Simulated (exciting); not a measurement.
# RbBr: the Rb L₃ edge from the Bethe–Salpeter equation, part 2 of 2

Wanted: the near-edge spectrum and the bound core excitons at the Rb L₃ edge of RbBr.

exciting sodium; X-ray absorption, core-level Bethe-Salpeter equation, exchange and statically screened direct term, Tamm-Dancoff, all-electron LAPW+lo LDA.

So far. Step 6 (Exchange alone): Maxima (height): 5.4 eV (0.36), 8.7 eV (0.44), 14.4 eV (0.31), 17.6 eV (0.28) and 21.4 eV (0.24). The spectrum is that of the independent-particle run within 1 %. Step 7 (Direct term alone): Maxima (height): -0.1 eV (1.00), 5.1 eV (0.31) and 12.2 eV (0.22). The spectrum is that of the singlet run within 1 %.

## Step 9: Coarser mesh

Changed against the first singlet run: k mesh from 3×3×3 to 2×2×2.

input.xml

```
<input>
  <title>RbBr</title>
  <structure speciespath="." autormt="false" epslat="1.0e-5">
    <crystal>
      <basevect>7.7971560646 0.0000000000 0.0000000000</basevect>
      <basevect>0.0000000000 7.7971560646 0.0000000000</basevect>
      <basevect>0.0000000000 0.0000000000 7.7971560646</basevect>
    </crystal>
    <species speciesfile="Rb.xml" rmt="2.464">
      <atom coord="0.0000000000 0.0000000000 0.0000000000"/>
    </species>
    <species speciesfile="Br.xml" rmt="2.300">
      <atom coord="0.5000000000 0.5000000000 0.5000000000"/>
    </species>
  </structure>
  <groundstate do="skip" xctype="LDA_PW" ngridk="4 4 4" rgkmax="7" gmaxvr="14" nempty="8" swidth="0.001" maxscl="100" epsengy="1e-5"/>
  <xs xstype="BSE" ngridk="2 2 2" ngridq="2 2 2" vkloff="0.097 0.273 0.493" rgkmax="7" nempty="35" gqmax="3" lmaxapwwf="5" lmaxemat="3" broad="0.02352" tevout="true">
    <energywindow intv="64.078 65.695" points="439"/>
    <screening screentype="full" nempty="56"/>
    <BSE xas="true" xasspecies="1" xasatom="1" xasedge="L3" bsetype="singlet" nstlxas="1 31"/>
    <qpointset>
      <qpoint>0 0 0</qpoint>
    </qpointset>
    <plan>
      <doonly task="xsgeneigvec"/>
      <doonly task="writepmatxs"/>
      <doonly task="scrgeneigvec"/>
      <doonly task="scrwritepmat"/>
      <doonly task="screen"/>
      <doonly task="scrcoulint"/>
    </plan>
  </xs>
</input>
```

input.xml for the exchange start (cutoff and plan only)

```
  gqmax="2"
  <plan>
    <doonly task="exccoulint"/>
  </plan>
```

input.xml for the last start (plan only)

```
  <plan>
    <doonly task="bse"/>
  </plan>
```

Launch:

```sh
$ OMP_NUM_THREADS=1 mpirun -n 4 exciting
$ OMP_NUM_THREADS=1 mpirun -n 4 exciting
$ OMP_NUM_THREADS=4 exciting
```

Numbers of over 12 decimals in the logs are rounded to 6 here.

The log of the run:

```text
| EXCITING SODIUM started for task xsgeneigvec ( 301)                          =
One-shot GS runs for BSE calculations
One-shot GS runs for k+qmt/2 grids
Info(xsgeneigvec): Generating eigenvectors for Q-point      1
Info(xsgeneigvec): Generation of eigenvectors finished
| EXCITING SODIUM started for task writepmatxs ( 320)                          =
Info(writepmatxs): Momentum matrix elements finished
| EXCITING SODIUM started for task scrgeneigvec ( 401)                         =
One-shot GS runs for BSE calculations
One-shot GS runs for k+qmt/2 grids
[...]
Info(setup_bse_block): Setting up RR part of hamiltonian
Info(setup_bse_block): Singlet spin state
Info(bse): Diagonalizing RR Hamiltonian (TDA)
Info(bse): Invoking Lapack routine ZHEEVR
       992 eigen solutions found in the interval:
         i1=       1 i2=     992
Info(bse): Writing excition energies and oscillator strengths to text file.
Info(makespectrum_dist): Making spectrum using formula for coupling with time reversed AR basis.
Info(makespectrum_dist): Using formalism for vanishing momentum transfer.
Info(writederived): Writing quantities derived from the macroscopic dielectric function.
Info(bselauncher): Spectrum finished for iqmt=  1
Info(bselauncher): All done for BSE type singlet
```

It took 2.9 min on 4 MPI ranks of Intel Xeon at 2.70GHz, shared host.

These settings are cheaper. Against the singlet run the r.m.s. difference is 8 %. The highest maximum lies at 0.0 eV (0.95), against -0.1 eV (1.00). The first bright state moves from -1.16 to -1.03 eV. The lowest bare transition of this run lies at 1.58 eV, against 0.86. A coarse mesh samples few band energies, and it inflates the long-range part of the attraction.

```
E (eV)  first run  this run
  -5.0       0.03      0.03
  -4.0       0.04      0.04
  -3.0       0.08      0.07
  -2.0       0.19      0.17
  -1.0       0.65      0.58
   0.0       0.99      0.95
   1.0       0.40      0.43
   2.0       0.28      0.28
   3.0       0.22      0.25
   4.0       0.24      0.23
   5.0       0.31      0.30
   6.0       0.23      0.24
   7.0       0.18      0.15
   8.0       0.15      0.18
   9.0       0.15      0.17
  10.0       0.18      0.20
  11.0       0.21      0.22
  12.0       0.22      0.21
  13.0       0.20      0.21
  14.0       0.17      0.15
  15.0       0.16      0.13
  16.0       0.16      0.15
  17.0       0.13      0.15
  18.0       0.12      0.14
  19.0       0.12      0.16
  20.0       0.13      0.13
  21.0       0.12      0.11
  22.0       0.10      0.10
```

## Step 10: From independent particles to the full kernel

```
      level  curve passes 0.15 (eV)  highest maximum (eV)  its height
         IP                     2.3                   8.7        0.44
        RPA                     2.3                   8.7        0.44
direct only                    -2.2                  -0.1        1.00
    singlet                    -2.2                  -0.1        1.00
```

```
E (eV)    IP   RPA  direct only  singlet
  -5.0  0.01  0.01         0.03     0.03
  -4.0  0.01  0.01         0.04     0.04
  -3.0  0.01  0.01         0.08     0.08
  -2.0  0.01  0.01         0.19     0.19
  -1.0  0.02  0.02         0.65     0.65
   0.0  0.03  0.03         0.99     0.99
   1.0  0.05  0.05         0.39     0.40
   2.0  0.12  0.12         0.28     0.28
   3.0  0.19  0.19         0.22     0.22
   4.0  0.25  0.25         0.24     0.24
   5.0  0.34  0.33         0.31     0.31
   6.0  0.31  0.31         0.23     0.23
   7.0  0.25  0.25         0.18     0.18
   8.0  0.38  0.38         0.15     0.15
   9.0  0.40  0.40         0.15     0.15
  10.0  0.22  0.22         0.18     0.18
  11.0  0.19  0.19         0.21     0.21
  12.0  0.21  0.21         0.22     0.22
  13.0  0.26  0.26         0.20     0.20
  14.0  0.29  0.29         0.17     0.17
  15.0  0.28  0.28         0.16     0.16
  16.0  0.27  0.27         0.16     0.16
  17.0  0.26  0.26         0.13     0.13
  18.0  0.26  0.26         0.12     0.12
  19.0  0.23  0.23         0.12     0.12
  20.0  0.20  0.20         0.13     0.13
  21.0  0.23  0.23         0.12     0.12
  22.0  0.23  0.23         0.10     0.10
```

## Step 11: What came out

```yaml
absorber_and_edge: Rb L₃, atom 1
surroundings: 8 Br at 3.57 Å (cubic, site symmetry m-3m)
first_bright_state: -1.16 eV from the Kohn–Sham onset, on this mesh
highest_maximum: -0.1 eV
cost_of_the_bse_run: 9.6 min on 4 MPI ranks of Intel Xeon at 2.70GHz, shared host; the last task ran on as many threads
```

What this shows: Is a core exciton bound? Yes on this mesh: the first bright state (over 5 % of the brightest) lies at -1.16 eV from the Kohn–Sham onset and at -2.02 eV from the lowest bare transition of its own mesh. Changing the half width (eV) from 0.64 to 1.92 alters the spectrum by 38 % r.m.s. Exchange alone changes the independent-particle spectrum by 0.1 % r.m.s. Leaving exchange out of the full kernel changes the spectrum by 0.2 % r.m.s. Binding energies aren't converged on 27 k points, and fine structure above the first lines is partly noise of the mesh. The kernel cutoff is low for a compact core orbital, so the effect of exchange is a lower bound. The zero comes from the unshifted 4×4×4 ground-state mesh; it is exact only where the band minimum lies on that mesh. The conduction states carry no spin here, so the exchange coupling to the spinor core hole is only partly held. This core level is treated alone, with no coupling to its spin–orbit partner. The Kohn–Sham onset, 1756 eV, is no photon energy (tabulated edge of the element: 1804 eV): the scale needs a rigid shift. No quasiparticle correction widens the gap or stretches the bands. Vibrations and energy-dependent lifetimes are left out. The structure is a Materials Project entry, computed there, and may be a hypothetical form.

[Banner, clock and machine lines of the logs are left out without a mark of their own.]

[Logs are printed without paths, hosts, clocks, repeated set-up lines and the standing remarks that a program may print on its own settings, such as how far it seeks lower states.]

[Hosts, paths, dates, database ids (printed as entryN), source tags and the programs' standing remarks are cut or masked in the printed files.]
